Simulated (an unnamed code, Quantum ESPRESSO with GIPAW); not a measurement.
# RbBH4: reducing one 1H shielding tensor by hand

A GIPAW calculation (PBE, plane-wave PAW, Quantum ESPRESSO with GIPAW in a patched development version; no macroscopic shape term) gives this shielding tensor, in ppm and Cartesian axes, for one H site of RbBH4 (atom 5; bound to B; site symmetry 1):

```
     22.075       -1.010        1.138
     -0.614       20.500       -0.818
      1.142       -1.350       19.855
```

The cell is the I-42m form of a database entry, hydrogen atoms relaxed, static and at 0 K.

**Task.** Find the isotropic shielding, the principal values, span and skew, and the reduced anisotropy and asymmetry.

1. The isotropic value is a third of the trace: (22.075 + 20.500 + 19.855) / 3 = 20.81 ppm.

2. Line positions depend to first order on the symmetric part alone, (σ + σᵀ)/2. The antisymmetric part, at most 0.27 ppm here, drops out. Less the isotropic value, the symmetric part is

```
      1.265       -0.812        1.140
     -0.812       -0.310       -1.084
      1.140       -1.084       -0.955
```

3. For this traceless matrix D, let p = tr(D²)/6 = 1.479 and q = det(D)/2 = 0.9637. With φ = arccos(q / p^(3/2)) / 3 = 19.21°, the eigenvalues are 2√p cos(φ + 120°·m): 2.30, -0.46 and -1.84. So σ11 = 18.97, σ22 = 20.35 and σ33 = 23.11 ppm.

4. Span Ω = σ33 − σ11 = 4.14 ppm. Skew κ = 3(σ_iso − σ22)/Ω = 0.33.

5. In the Haeberlen order, zz is the value farthest from σ_iso (23.11), yy the nearest (20.35). The reduced anisotropy is σ_zz − σ_iso = 2.30 ppm and η = (σ_yy − σ_xx)/(σ_zz − σ_iso) = 0.60.

6. From the shielding alone, a static powder pattern of a rigid site is 4.14 ppm wide, with its peak 2.75 ppm from the most shielded edge; dipolar couplings among these abundant spins would blur it.

Measured cost of this study's runs, whether or not they are used above (PBE+D3(BJ), RbBH4, 12 atoms, k-mesh 6×6×6, cutoff 55 Ry), all on 4 MPI ranks of Arm Neoverse V1, shared host:

| program | run | wall time |
| --- | --- | --- |
| Quantum ESPRESSO's pw.x | SCF | 24 s |
| Quantum ESPRESSO's gipaw.x | NMR shieldings | 4.8 min |

Each time is that of one step. Some steps read the files of earlier runs, which need not all be listed here.

[Banner, clock, file and message-heading lines were taken out of the pw.x and gipaw.x logs.]

[Logs are printed without paths, hosts, clocks, repeated set-up lines and the standing remarks that a program may print on its own settings, such as how far it seeks lower states.]

[Hosts, paths, dates, database ids (printed as entryN), source tags and the programs' standing remarks are cut or masked in the printed files.]

[This study's Quantum ESPRESSO runs used a patched development version (8.0dev).]
